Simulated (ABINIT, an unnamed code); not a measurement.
## A GW run on BiTeI (P3m1) in ABINIT, with inputs changed

Aim: change inputs of a GW run on BiTeI (P3m1) and see what moves.

Main program and level: ABINIT 10.8.3; LDA and many-body steps on it, plane waves.

### 1. Set-up

It takes space group P3m1 (No. 156, trigonal). The conventional cell has a = 4.339 Å, b = 4.339 Å, c = 6.854 Å, α = 90.00°, β = 90.00°, γ = 120.00°. Bi has 3 Te at 3.02 Å and 3 I at 3.25 Å nearest. Nearest to Te lie 3 Bi at 3.02 Å. Nearest to I lie 3 Bi at 3.25 Å. Farther neighbours and most contacts between anions are not listed.

 The runs that relaxed it are not among those shown. Spin-orbit coupling is left out unless a step names it.

### 2. Screening, 3×3×2 mesh, 311 bands, screening to 176.9 eV

This step: ABINIT 10.8.3; RPA screening on LDA, plane waves, norm-conserving pseudopotentials.

The RPA dielectric matrix is built and inverted for each q.

run.abi reads:

```
acell 3*1.0 Angstrom
rprim 
  4.339000001720 -0.000000000399 0.000000000000
  -2.169500000514 3.757684228710 0.000000000000
  0.000000000000 0.000000000000 6.854000000000
ntypat 3
znucl 83 52 53
natom 3
typat 1 2 3
xred 
  -0.000000000000 -0.000000000000 0.921045105949
  0.666666666667 0.333333333333 0.674954292903
  0.333333333333 0.666666666667 0.223300591148
pp_dirpath "pseudos"
pseudos "Bi.upf, Te.upf, I.upf"
ecut 34
ngkpt 3 3 2
nshiftk 1
shiftk 0 0 0
kptopt 1
chksymbreak 0
istwfk *1
occopt 1
irdwfk 1
optdriver 3
nband 311
ecuteps 6.5
inclvkb 2
awtr 1
symchi 1
indata_prefix "in"
outdata_prefix "out"
tmpdata_prefix "tmp"
```

Run with:

```sh
$ OMP_NUM_THREADS=1 mpirun -n 8 abinit run.abi > log
```

Output:

```text
.Version 10.8.3 of ABINIT. v10.8.2 released Aug 2026.

 Symmetries : space group P3 m 1 (#156); Bravais hP (primitive hexag.)
[... echo of the input left out ...]
== DATASET  1 ==================================================================
-   mpi_nproc: 8, omp_nthreads: 1 (-1 if OMP is not activated)

--- !DatasetInfo
iteration_state: {dtset: 1, }
dimensions: {natom: 3, nkpt: 6, mband: 311, nsppol: 1, nspinor: 1, nspden: 1, mpw: 7173, }
cutoff_energies: {ecut:  34.0, pawecutdg:  -1.0, }
electrons: {nelect:   3.80000000E+01, charge:   0.00000000E+00, occopt:   1.00000000E+00, tsmear:   1.00000000E-02, }

 SCREENING: Calculation of the susceptibility and dielectric matrices

 Based on a program developped by R.W. Godby, V. Olevano, G. Onida, and L. Reining.
 Incorporated in ABINIT by V. Olevano, G.-M. Rignanese, and M. Torrent.
.Using double precision arithmetic ; gwpc =  8

[... cell and pseudopotentials left out ...]
--------------------------------------------------------------------------------

 ==== K-mesh for the wavefunctions ====
 Number of points in the irreducible wedge :     6
[... list of points left out ...]
 Together with  6 symmetry operations and time-reversal symmetry
 yields    18 points in the full Brillouin Zone.

 ==== Q-mesh for the screening function ====
 Number of points in the irreducible wedge :     6
[... list of points left out ...]
 Together with  6 symmetry operations and time-reversal symmetry
 yields    18 points in the full Brillouin Zone.

 setmesh: FFT mesh size selected  =    27x   27x   50
          total number of points  =        36450

 vcoul_init : cutoff-mode = AUXILIARY_FUNCTION
 q-points for optical limit:   1
     1)      0.000010    0.000020    0.000030

- screening: taking advantage of time-reversal symmetry
- Maximum band index for partially occupied states nbvw = 19
- Remaining bands to be divided among processors   nbcw = 292
- Number of bands treated by each node ~36

 Number of electrons calculated from density =   38.0000; Expected =   38.0000
 average of density, n =  0.050389
 r_s =    1.6795
 omega_plasma =   21.6532 [eV]

 calculating chi0 at frequencies [eV] :
  1    0.000000E+00    0.000000E+00
  2    0.000000E+00    2.165320E+01

--------------------------------------------------------------------------------
  q-point number  1        q = ( 0.000000, 0.000000, 0.000000) [r.l.u.]
--------------------------------------------------------------------------------
[... chi0 elements left out ...]
 For q-point:  0.000010 0.000020 0.000030
  dielectric constant =  15.6336
  dielectric constant without local fields =  18.9607

  Average fulfillment of the sum rule on Im[epsilon] for q-point    1 :    116.10  [%]
[... wings left out ...]
  q-point number  2        q = ( 0.333333, 0.000000, 0.000000) [r.l.u.]
--------------------------------------------------------------------------------
[... chi0 elements left out ...]
  Average fulfillment of the sum rule on Im[epsilon] for q-point    2 :    124.61  [%]

 [... 4 further q-points ...]
```

It took 87 s on 8 MPI ranks of Arm Neoverse V1, shared host; peak memory 2.6 GiB; 12 min of CPU time.

This step gave:

```
ε∞ with local fields, on this mesh, along the program's q direction : 15.63
the same without local fields                                       : 18.96
plasma frequency                                                    : 21.65 eV
plane waves in the screening matrix                                 : 603
```

Local fields lower ε∞ by 18 %. On a Γ-centred mesh this coarse the value itself is usually too large, while a short band sum pulls it down.

### 3. Base

The self-energy is evaluated for the states that the input lists, and the levels follow from it, in one-shot runs by the linearised quasiparticle equation.

This step: G0W0 on LDA, plane waves, norm-conserving pseudopotentials.

Edit run.abi of step 2 so:

```diff
@@ -24,8 +24,17 @@
 irdwfk 1
-optdriver 3
+optdriver 4
 nband 311
+gwcalctyp 0
+ecutsigx 34
+symsigma 1
+nkptgw 2
+kptgw 
+  0.0000000000 0.0000000000 0.5000000000
+  0.0000000000 0.0000000000 0.0000000000
+bdgw 
+  17 22
+  17 22
 ecuteps 6.5
-inclvkb 2
-awtr 1
-symchi 1
+irdscr 1
+ppmodel 1
 indata_prefix "in"
```

Output:

```text
.Version 10.8.3 of ABINIT. v10.8.2 released Aug 2026.

 Symmetries : space group P3 m 1 (#156); Bravais hP (primitive hexag.)
[... echo of the input left out ...]
== DATASET  1 ==================================================================
-   mpi_nproc: 8, omp_nthreads: 1 (-1 if OMP is not activated)

--- !DatasetInfo
iteration_state: {dtset: 1, }
dimensions: {natom: 3, nkpt: 6, mband: 311, nsppol: 1, nspinor: 1, nspden: 1, mpw: 7173, }
cutoff_energies: {ecut:  34.0, pawecutdg:  -1.0, }
electrons: {nelect:   3.80000000E+01, charge:   0.00000000E+00, occopt:   1.00000000E+00, tsmear:   1.00000000E-02, }

 SIGMA: Calculation of the GW corrections

 Based on a program developped by R.W. Godby, V. Olevano, G. Onida, and L. Reining.
 Incorporated in ABINIT by V. Olevano, G.-M. Rignanese, and M. Torrent.
.Using double precision arithmetic ; gwpc =  8

[... cell and pseudopotentials left out ...]
--------------------------------------------------------------------------------

 ==== K-mesh for the wavefunctions ====
 Number of points in the irreducible wedge :     6
[... list of points left out ...]
 Together with  6 symmetry operations and time-reversal symmetry
 yields    18 points in the full Brillouin Zone.

 ==== Q-mesh for screening function ====
 Number of points in the irreducible wedge :     6
[... list of points left out ...]
 Together with  6 symmetry operations and time-reversal symmetry
 yields    18 points in the full Brillouin Zone.

 vcoul_init : cutoff-mode = AUXILIARY_FUNCTION
 q-points for optical limit:   1
     1)      0.000010    0.000020    0.000030
 setmesh: FFT mesh size selected  =    40x   40x   72
          total number of points  =       115200

 Number of electrons calculated from density =   38.0000; Expected =   38.0000
 average of density, n =  0.050389
 r_s =    1.6795
 omega_plasma =   21.6532 [eV]

 === KS Band Gaps ===
  >>>> For spin  1
   Minimum direct gap =   1.1181 [eV], located at k-point      :   0.0000  0.0000  0.5000
   Fundamental gap    =   1.1181 [eV], Top of valence bands at :   0.0000  0.0000  0.5000
                                       Bottom of conduction at :   0.0000  0.0000  0.5000
 SIGMA fundamental parameters:
 PLASMON POLE MODEL  1
 number of plane-waves for SigmaX                 7173
 number of plane-waves for SigmaC and W            603
 number of plane-waves for wavefunctions          7173
 number of bands                                   311
 number of independent spin polarizations            1
 number of spinorial components                      1
 number of k-points in IBZ                           6
 number of q-points in IBZ                           6
 number of symmetry operations                       6
 number of k-points in BZ                           18
 number of q-points in BZ                           18
 number of frequencies for dSigma/dE                 9
 frequency step for dSigma/dE [eV]                0.25
 number of omega for Sigma on real axis              0
 max omega for Sigma on real axis  [eV]           0.00
 zcut for avoiding poles [eV]                     0.10

 EPSILON^-1 parameters (SCR file):
 dimension of the eps^-1 matrix on file            603
 dimension of the eps^-1 matrix used               603
 number of plane-waves for wavefunctions          7173
 number of bands                                   311
 number of q-points in IBZ                           6
 number of frequencies                               2
 number of real frequencies                          1
 number of imag frequencies                          1

 matrix elements of self-energy operator (all in [eV])

 Perturbative Calculation

--- !SelfEnergy_ee
iteration_state: {dtset: 1, }
kpoint     : [   0.000,    0.000,    0.500, ]
spin       : 1
KS_gap     :    1.118
QP_gap     :    1.581
Delta_QP_KS:    0.463
data: !SigmaeeData |
     Band     E0 <VxcDFT>   SigX SigC(E0)      Z dSigC/dE  Sig(E)    E-E0       E
       17   2.320 -11.982 -14.297   1.487   0.778  -0.285 -12.626  -0.645   1.675
       18   2.320 -11.982 -14.297   1.487   0.778  -0.285 -12.626  -0.645   1.675
       19   2.933 -12.013 -13.441   0.782   0.783  -0.277 -12.519  -0.506   2.427
       20   4.051 -10.935  -7.905  -3.084   0.794  -0.260 -10.978  -0.043   4.008
       21   4.757 -11.357  -8.547  -2.948   0.789  -0.267 -11.466  -0.109   4.648
       22   4.757 -11.357  -8.547  -2.948   0.789  -0.267 -11.466  -0.109   4.648

--- !SelfEnergy_ee
iteration_state: {dtset: 1, }
kpoint     : [   0.000,    0.000,    0.000, ]
spin       : 1
KS_gap     :    2.321
QP_gap     :    2.952
Delta_QP_KS:    0.631
data: !SigmaeeData |
     Band     E0 <VxcDFT>   SigX SigC(E0)      Z dSigC/dE  Sig(E)    E-E0       E
[...]
20   4.503 -10.960  -7.843  -3.127   0.789  -0.268 -10.967  -0.007   4.496
       21   5.048 -11.603  -8.733  -3.017   0.787  -0.271 -11.719  -0.115   4.932
       22   5.048 -11.603  -8.733  -3.017   0.787  -0.271 -11.719  -0.115   4.932

== END DATASET(S) ==============================================================
================================================================================

 -outvars: echo values of variables after computation  --------
           etotal      0.0000000000E+00
            nband         311
             nkpt           6
          spgroup         156
 [... the other variables as echoed above ...]

 Calculation completed.
```

The job ended after 52 s (8 MPI ranks; peak memory 3 GiB; 6.8 min of CPU time).

This step gave:

```
G0W0 gap on the points computed              : 1.581 eV
starting gap on the mesh                     : 1.118 eV
k of the valence top                         : 0, 0, 0.5
k of the conduction bottom                   : 0, 0, 0.5
Z at the valence top                         : 0.783
Z at the conduction bottom                   : 0.794
least direct G0W0 gap on the computed points : 1.581 eV
```

The gap on the mesh goes from 1.12 eV to 1.58 eV, a correction of +0.46 eV.

### 4. Scissors in G

Edit run.abi of step 3 so:

```diff
@@ -39,2 +39,3 @@
 ppmodel 1
+mbpt_sciss 1.0 eV
 indata_prefix "in"
```

Output:

```text
.Version 10.8.3 of ABINIT. v10.8.2 released Aug 2026.

 Symmetries : space group P3 m 1 (#156); Bravais hP (primitive hexag.)
[... echo of the input left out ...]
== DATASET  1 ==================================================================
-   mpi_nproc: 8, omp_nthreads: 1 (-1 if OMP is not activated)

--- !DatasetInfo
iteration_state: {dtset: 1, }
dimensions: {natom: 3, nkpt: 6, mband: 311, nsppol: 1, nspinor: 1, nspden: 1, mpw: 7173, }
cutoff_energies: {ecut:  34.0, pawecutdg:  -1.0, }
electrons: {nelect:   3.80000000E+01, charge:   0.00000000E+00, occopt:   1.00000000E+00, tsmear:   1.00000000E-02, }

 SIGMA: Calculation of the GW corrections

 Based on a program developped by R.W. Godby, V. Olevano, G. Onida, and L. Reining.
 Incorporated in ABINIT by V. Olevano, G.-M. Rignanese, and M. Torrent.
.Using double precision arithmetic ; gwpc =  8

[... cell and pseudopotentials left out ...]
--------------------------------------------------------------------------------

 ==== K-mesh for the wavefunctions ====
 Number of points in the irreducible wedge :     6
[... list of points left out ...]
 Together with  6 symmetry operations and time-reversal symmetry
 yields    18 points in the full Brillouin Zone.

 ==== Q-mesh for screening function ====
 Number of points in the irreducible wedge :     6
[... list of points left out ...]
 Together with  6 symmetry operations and time-reversal symmetry
 yields    18 points in the full Brillouin Zone.

 vcoul_init : cutoff-mode = AUXILIARY_FUNCTION
 q-points for optical limit:   1
     1)      0.000010    0.000020    0.000030
 setmesh: FFT mesh size selected  =    40x   40x   72
          total number of points  =       115200

 Number of electrons calculated from density =   38.0000; Expected =   38.0000
[...]
max omega for Sigma on real axis  [eV]           0.00
 zcut for avoiding poles [eV]                     0.10
 scissor energy [eV]                              1.00

 EPSILON^-1 parameters (SCR file):
 dimension of the eps^-1 matrix on file            603
 dimension of the eps^-1 matrix used               603
 number of plane-waves for wavefunctions          7173
 number of bands                                   311
 number of q-points in IBZ                           6
 number of frequencies                               2
 number of real frequencies                          1
 number of imag frequencies                          1

 matrix elements of self-energy operator (all in [eV])

 Perturbative Calculation

--- !SelfEnergy_ee
iteration_state: {dtset: 1, }
kpoint     : [   0.000,    0.000,    0.500, ]
spin       : 1
KS_gap     :    1.118
QP_gap     :    1.675
Delta_QP_KS:    0.556
data: !SigmaeeData |
     Band     E0 <VxcDFT>   SigX SigC(E0)      Z dSigC/dE  Sig(E)    E-E0       E
       17   2.320 -11.982 -14.297   1.558   0.781  -0.281 -12.573  -0.591   1.728
       18   2.320 -11.982 -14.297   1.558   0.781  -0.281 -12.573  -0.591   1.728
       19   2.933 -12.013 -13.441   0.869   0.787  -0.271 -12.453  -0.441   2.492
[...]
--- !SelfEnergy_ee
iteration_state: {dtset: 1, }
kpoint     : [   0.000,    0.000,    0.000, ]
spin       : 1
KS_gap     :    2.321
QP_gap     :    3.056
Delta_QP_KS:    0.736
data: !SigmaeeData |
     Band     E0 <VxcDFT>   SigX SigC(E0)      Z dSigC/dE  Sig(E)    E-E0       E
[...]
21   5.048 -11.603  -8.733  -3.078   0.790  -0.267 -11.557   0.046   5.094
       22   5.048 -11.603  -8.733  -3.078   0.790  -0.267 -11.557   0.046   5.094

== END DATASET(S) ==============================================================
================================================================================

 -outvars: echo values of variables after computation  --------
           etotal      0.0000000000E+00
            nband         311
             nkpt           6
          spgroup         156
 [... the other variables as echoed above ...]

 Calculation completed.
```

Wall time 52 s (8 MPI ranks); peak memory 3 GiB.

Numbers from this step:

| Quantity | Value |
| --- | --- |
| G0W0 gap on the points computed | 1.674 eV |
| starting gap on the mesh | 1.118 eV |
| k of the valence top | 0, 0, 0.5 |
| k of the conduction bottom | 0, 0, 0.5 |
| Z at the valence top | 0.787 |
| Z at the conduction bottom | 0.796 |
| least direct G0W0 gap on the computed points | 1.674 eV |

[end of part 1 of 2]

[Paths, hosts, dates, memory and timing lines, banners, echoed tables and standing remarks are left out of the program output.]

[Logs are printed without paths, hosts, clocks, repeated set-up lines and the standing remarks that a program may print on its own settings, such as how far it seeks lower states.]

[Runs of the session that timed out or met a known fault of the program may be left out.]

[Hosts, paths, dates, database ids (printed as entryN), source tags and the programs' standing remarks are cut or masked in the printed files.]

[G0W0 gaps are taken among the corrected bands and points alone; a level outside them can change the order at an edge.]

[Where the unnamed code stands beside ABINIT at settings called matched, ABINIT's density can come from a denser mesh and the files from another edition; pairs whose starting gaps differed by over 0.03 eV were left out, so agreement reads better than it is.]
